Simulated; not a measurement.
# V_Al-V_O in Al2O3 (R-3c), charge 0, part 2 of 2

How does the lattice of Al2O3 (R-3c) respond to V_Al-V_O at charge 0, and which states lie at the filling edge? The model is a cell of 80 host atoms with 1 Al and 1 O taken out.

Plane-wave PAW DFT, PBEsol; relaxation and single points of a defect supercell.

So far: Set-up; Geometry, PBEsol.

## 3. Levels and charges at this geometry

Level of this step: plane-wave PAW DFT, PBEsol; single point of a neutral defect supercell on the structure relaxed with PBEsol; PAW set soft_1.

The relaxed structure is kept and the sampling changed to a 2×2×2 shifted mesh. This run also reports how far each state near the gap is spread, and the spin density at the nuclei.

The sampling is now a 2×2×2 shifted mesh.

Contents of q0_M1.point/input.yaml:

```yaml
crystal:
  checkpoint: "../q0_M1.relax.run"
  host: checkpoint
basis:
  ecutwfc: 420
  xc_grid: 2
hamiltonian:
  xc: pbesol
  pseudopotentials: { kind: paw, paw: { folder: soft_1 }, xc_functional: pbe }
kpoints:
  mp_grid: { grid: [2, 2, 2], shift: [0.5, 0.5, 0.5] }
magnetization:
  spin_polarized: true
  initial_magnetization: 1
  spin_locking: { lock_magnetization: hard }
scf:
  occupations: { method: fermi_dirac, width: 0.01 }
  max_iter: 80
output:
  forces: true
  eigenvalues: true
  charged_corrections:
    epsilon: [3.29, 3.29, 3.26]
    static_epsilon: [9.66, 9.66, 11.75]
    defect_position: [0.525512, 0.35197, 0.449054]
  eigenstates: { localisation: true }
  populations: true
  efg: {}
checkpoint:
  read: "../q0_M1.relax.run"
  write: "../q0_M1.point.run"
  compress: false
  write_wavefunctions: false
  write_every: 100000
```

Started as:

```bash
dft run input.yaml --threads 4 --pin off --max-ram 7536MiB --backend cpu --events-out ev --progress --plain --runs-dir out
```

Numbers of over 12 decimals in the logs are rounded to 6 here.

Log:

```text
[...]
crystal.checkpoint: the structure is that of <dir>, a `relax` run, at its step 7: its result, under pbesol at a charge of 0 e; 78 atoms read, 0 with a starting moment; crystal.structure_sha256 for this input is
[...]
Crystal: 78 atoms, lattice volume = 684.717 Å³
Basis set: ecut = 420 eV, 13355 PW (Γ), exchange–correlation on 144×144×144 points (8 copies of the dense FFT grid, shifted against one another)
Bands: 266, of which v1, the nominal top of the filled ones, is band 188 counted from 1 (187 counted from 0)
Symmetry: 1 space group operations
[...]
k-points: 4 of 8 (time reversal used)
[...]
Stability of the state it starts from, as read at its close in the collinear treatment: not read negative (Ritz values of 1 − χ₀K, real part plus size of imaginary part, from 1.0 to 1.0, by its mixing steps under no symmetry); [...]
Starting moments: Σ|m| = 1 μB on 78 of 78 sites; this step starts from the density that it was given
[...]
iter 1 solved again at ethr=6.17e-5 eV; its pass at ethr=3.10e-3 eV (dr2=2.31e-1 eV) is discarded
SCF iter   1: F=—  HF=-42735.894059 eV  |F-HF|=—  |Δ(HF+E_count)|=         —  Δρ=4.88e-3 (↑2.41e-4 ↓4.88e-3)  dr2=2.27e-1  dr2_m=3.74e-2  M=1.000 μB ∫|m|=1.084 μB  β_m=0.30  ethr=6.17e-5  ⟨swp⟩=11.5  Hψ=14308  notcnv=0  defer=18
[...]
spin=Collinear: Kerker preconditioning applied to the charge; magnetization (m = ρ↑ − ρ↓) channel mixes plain (no charge-response kernel on spin).
SCF iter   2: F=—  HF=-42735.896298 eV  |F-HF|=—  |Δ(HF+E_count)|=   2.24e-3  Δρ=3.69e-3 (↑6.77e-4 ↓3.69e-3)  dr2=1.17e-1  dr2_m=1.69e-2  M=1.000 μB ∫|m|=1.089 μB  β_m=0.24  ethr=6.06e-5  ⟨swp⟩=2.0  Hψ=2625  notcnv=0  defer=129
[...]
SCF iter  17: F=-42735.887227 eV  HF=-42735.887227 eV  |F-HF|=1.35e-9  |Δ(HF+E_count)|=  7.28e-11  Δρ=4.24e-7 (↑4.30e-8 ↓4.24e-7)  dr2=1.70e-9  dr2_m=2.69e-10  M=1.000 μB ∫|m|=1.079 μB  ethr=1.86e-12  ⟨swp⟩=2.0  Hψ=3578  notcnv=0
SCF 1 converged in 17 iterations: F = -42735.887227 eV  dr2 = 1.70e-9
[...]
SCF converged after 17 iterations
[...]
Magnetization: 1.0000 μB (188.0000 up, 187.0000 down)
Absolute magnetization: 1.0795 μB (∫|ρ↑−ρ↓|, with the PAW one-centre terms)
[...]
Per-site moments (μB) at R_I (Å): [(-0.000466839, 0.764558), (-5.143788654757601e-5, 0.760761), (3.943199247027399e-5, 0.758411), [... 75 left out ...]
Free energy (F): -42735.887227 eV
[...]
Internal energy: -42735.882404 eV  (E = F + TS)
E sigma→0 (E₀):  -42735.884816 eV
Entropy (-TS):   -0.004823 eV (-0.062 meV/atom)
Fermi energy:    7.640235 (↑ 9.512758, ↓ 7.640235) eV
[...]
--- Forces (eV/Å), atoms counted from 1 ---
  atom   1  Al     0.01670795    -0.00066061    -0.04475480
  atom   2  Al    -0.00656509     0.00385986     0.02242615
  [... 12 atoms left out ...]
  atom  15  O     -0.00190889    -0.00164011    -0.00990877
  [... 1 atom left out ...]
  atom  17  O     -0.00142352     0.01420537     0.00265792
  [... 1 atom left out ...]
  atom  19  O      0.01433195     0.02581125    -0.03886193
  [... 5 atoms left out ...]
  atom  25  O      0.02551793    -0.03845783    -0.02845780
  [... 14 atoms left out ...]
  atom  40  Al    -0.02036546    -0.01816249    -0.00223875
  [... 5 atoms left out ...]
  atom  46  O     -0.00772086    -0.00856704     0.01176793
  [... 4 atoms left out ...]
  atom  51  Al     0.01656520     0.00230672     0.04422379
  atom  52  Al    -0.00705939     0.00656277    -0.01086589
  [... 2 atoms left out ...]
  atom  55  O     -0.01015074    -0.01978876     0.01481783
  [... 7 atoms left out ...]
  atom  63  O      0.01719026    -0.00301448     0.01770380
  [... 15 atoms left out ...]
  max |Σ_I F_I| component: 1.02e-5 eV/Å
--- PAW observables at the nuclei: V_zz in 10²¹ V/m², potentials from the cell's mean, atoms counted from 1 ---
  [... 28 lines on atoms farther from the defect left out ...]
  atom  15  O  V_zz =    -4.262680   η = 0.4442   by run symmetry: allowed
            electrostatic potential = -624.017233 V   contact ρ = 2145.063797 e/Å³   contact ρ_s (e/Å³): all electrons -0.007724, valence -0.007473
  [... 2 lines on atoms farther from the defect left out ...]
  atom  17  O  V_zz =    -4.237912   η = 0.8651   by run symmetry: allowed
[...]
atom  19  O  V_zz =    -3.674683   η = 0.9654   by run symmetry: allowed
[...]
atom  25  O  V_zz =    -3.683814   η = 0.8104   by run symmetry: allowed
[...]
atom  40  Al V_zz =    +3.220355   η = 0.1713   by run symmetry: allowed
[...]
atom  46  O  V_zz =    -2.852348   η = 0.7752   by run symmetry: allowed
[...]
atom  51  Al V_zz =    +2.561884   η = 0.5969   by run symmetry: allowed
[...]
atom  52  Al V_zz =    +1.847557   η = 0.6045   by run symmetry: allowed
[...]
atom  55  O  V_zz =    -3.274549   η = 0.7729   by run symmetry: allowed
[...]
atom  63  O  V_zz =    -2.957840   η = 0.6863   by run symmetry: allowed
[...]
--- Band table (eV; the first three rows and the last of 8) ---
[...]
[... further k-points left out ...]
--- Löwdin populations: 78 sites ---
  site symbol       q [e]    m [muB]
     0     Al      1.7442    -0.0033
     1     Al      1.7466    -0.0004
  [... 12 atoms left out ...]
    14      O      6.7589     0.0002
  [... 1 atom left out ...]
    16      O      6.7839     0.0560
  [... 1 atom left out ...]
    18      O      6.6877     0.2838
  [... 5 atoms left out ...]
    24      O      6.6921     0.2742
  [... 14 atoms left out ...]
    39     Al      1.7063    -0.0006
  [... 5 atoms left out ...]
    45      O      6.7849     0.0768
  [... 4 atoms left out ...]
    50     Al      1.6981    -0.0017
    51     Al      1.7170    -0.0004
  [... 2 atoms left out ...]
    54      O      6.7709     0.0089
  [... 7 atoms left out ...]
    62      O      6.7621     0.0043
  [... 15 atoms left out ...]
  spilling = 0.007956 (of n_electrons = 375.000000)
```

It took 2.4 min on 4 threads of Arm Neoverse V2, shared host; peak memory 3.8 GiB.

Under PBEsol at a 2×2×2 shifted mesh the largest force component on this structure is 0.09 eV/Å.

From eigenstates.tsv, first k-point; energies on the run's zero. The participation number counts the atoms that a state is spread over, of 78; bands count from 0.

| spin | band | energy (eV) | occupation | participation | largest share on | share |
| --- | --- | --- | --- | --- | --- | --- |
| down | 181 | 6.985 | 1.00 | 33.4 | O5 | 0.07 |
| down | 182 | 7.025 | 1.00 | 26.3 | O9 | 0.12 |
| down | 183 | 7.184 | 1.00 | 12.9 | O25 | 0.18 |
| down | 184 | 7.425 | 1.00 | 6.6 | O17 | 0.35 |
| down | 185 | 7.472 | 1.00 | 5.4 | O46 | 0.40 |
| down | 186 | 7.596 | 0.99 | 3.6 | O24 | 0.50 |
| down | 187 | 7.751 | 0.00 | 5.7 | O25 | 0.29 |
| down | 188 | 11.585 | 0.00 | 10.3 | Al40 | 0.23 |
| down | 189 | 13.768 | 0.00 | 71.8 | Al40 | 0.03 |
| down | 190 | 14.893 | 0.00 | 32.0 | Al51 | 0.10 |
| down | 191 | 15.137 | 0.00 | 20.2 | Al40 | 0.15 |
| up | 182 | 6.962 | 1.00 | 28.6 | O9 | 0.09 |
| up | 183 | 7.022 | 1.00 | 29.6 | O9 | 0.10 |
| up | 184 | 7.182 | 1.00 | 10.0 | O25 | 0.21 |
| up | 185 | 7.267 | 1.00 | 8.5 | O17 | 0.26 |
| up | 186 | 7.372 | 1.00 | 7.2 | O46 | 0.26 |
| up | 187 | 7.441 | 1.00 | 4.9 | O24 | 0.43 |
| up | 188 | 11.581 | 0.00 | 10.3 | Al40 | 0.23 |
| up | 189 | 13.760 | 0.00 | 71.8 | Al40 | 0.03 |
| up | 190 | 14.885 | 0.00 | 32.9 | Al51 | 0.10 |
| up | 191 | 15.132 | 0.00 | 19.8 | Al40 | 0.15 |
| up | 192 | 15.703 | 0.00 | 26.4 | Al52 | 0.12 |

Valence electrons by atom (Löwdin), nearest atoms first, with the excess over far atoms of the same element, which can also hold differences between inequivalent host sites (the log counts sites from 0):

| atom | distance from the centre (Å) | electrons | excess |
| --- | --- | --- | --- |
| O17 | 2.24 | 6.784 | 0.012 |
| O46 | 2.27 | 6.785 | 0.013 |
| Al51 | 2.35 | 1.698 | -0.047 |
| O25 | 2.38 | 6.692 | -0.080 |
| O19 | 2.38 | 6.688 | -0.084 |
| O15 | 2.66 | 6.759 | -0.013 |
| Al40 | 2.71 | 1.706 | -0.038 |
| Al52 | 2.85 | 1.717 | -0.028 |

The largest moments in the atoms' spheres: O19 0.22, O25 0.22, O24 0.07, O46 0.06, O77 0.05, O74 0.05 μB.

Contact couplings A = (2/3) μ0 ge μB gN μN ρs / (2S h), for each element's most abundant magnetic isotope:

| atom | isotope | distance from the centre (Å) | contact spin density (e/Å³) | A (MHz) |
| --- | --- | --- | --- | --- |
| O25 | 17O | 2.38 | 0.203 | -18.2 |
| O19 | 17O | 2.38 | 0.200 | -17.9 |
| Al32 | 27Al | 3.49 | -0.0616 | -10.6 |
| Al61 | 27Al | 2.95 | -0.0569 | -9.8 |
| Al33 | 27Al | 3.89 | -0.0535 | -9.2 |
| Al62 | 27Al | 3.43 | -0.0528 | -9.1 |
| Al10 | 27Al | 3.05 | -0.0515 | -8.9 |
| Al20 | 27Al | 3.72 | -0.0487 | -8.4 |
| O77 | 17O | 4.42 | 0.0685 | -6.2 |
| O74 | 17O | 4.77 | 0.0659 | -5.9 |

From the caveats of place-levels on the PBEsol run of this state at a 2×2×2 shifted mesh, each cut to its opening words:

- charge 0 (1 μB): its displacements don't fall off away from the defect: farther atoms stand 0.03 Å off the host's places

## 4. Summary of results

| Item | Value |
| --- | --- |
| charge | 0 |
| total moment | 1.00 μB, locked in the input |
| energy gained in the first finished relaxation of this state as set up | 5.09 eV, from the randomly displaced start |
| largest displacement from the ideal sites | 0.26 Å |
| atoms nearest to the centre | O 2.24, O 2.27, Al 2.35, O 2.38, O 2.38, O 2.66, Al 2.71 Å |
| states at the filling edge | filled in part |
| largest moment in an atom's sphere | 0.22 μB on O19; 1 other comes within a tenth of that |

In words: At charge 0 the cell relaxes by 5.09 eV from its start (a figure that depends in part on that start) in its first finished relaxation; after the last one (PBEsol) atoms stand up to 0.26 Å from the ideal sites. place-levels (PBEsol) holds charge 0 at 1 μB, and puts (+1/0) at 0.28 eV and (0/−1) at 0.92 eV above the valence top, with a gap of 6.04 eV. The energy fell by 5.091 eV from the randomly displaced start; against the sites as typed, Al40 ends farthest off, by 0.26 Å, once the mean shift is taken out. Under PBEsol at a 2×2×2 shifted mesh, some levels at the filling edge are filled in part, under a smearing of 0.01 eV. What this leaves open: PBEsol makes the gap too small and tends to spread out bound carriers.

[Logs are printed without paths, hosts, clocks, repeated set-up lines and the standing remarks that a program may print on its own settings, such as how far it seeks lower states.]

[Hosts, paths, dates, database ids (printed as entryN), source tags and the programs' standing remarks are cut or masked in the printed files.]

[A defect's name tells the site on which it was built; relaxed atoms can leave that site.]

[For some hosts the program warned that the k-mesh of the response run may be too coarse for force constants and the static dielectric constant; such warnings are not shown here.]
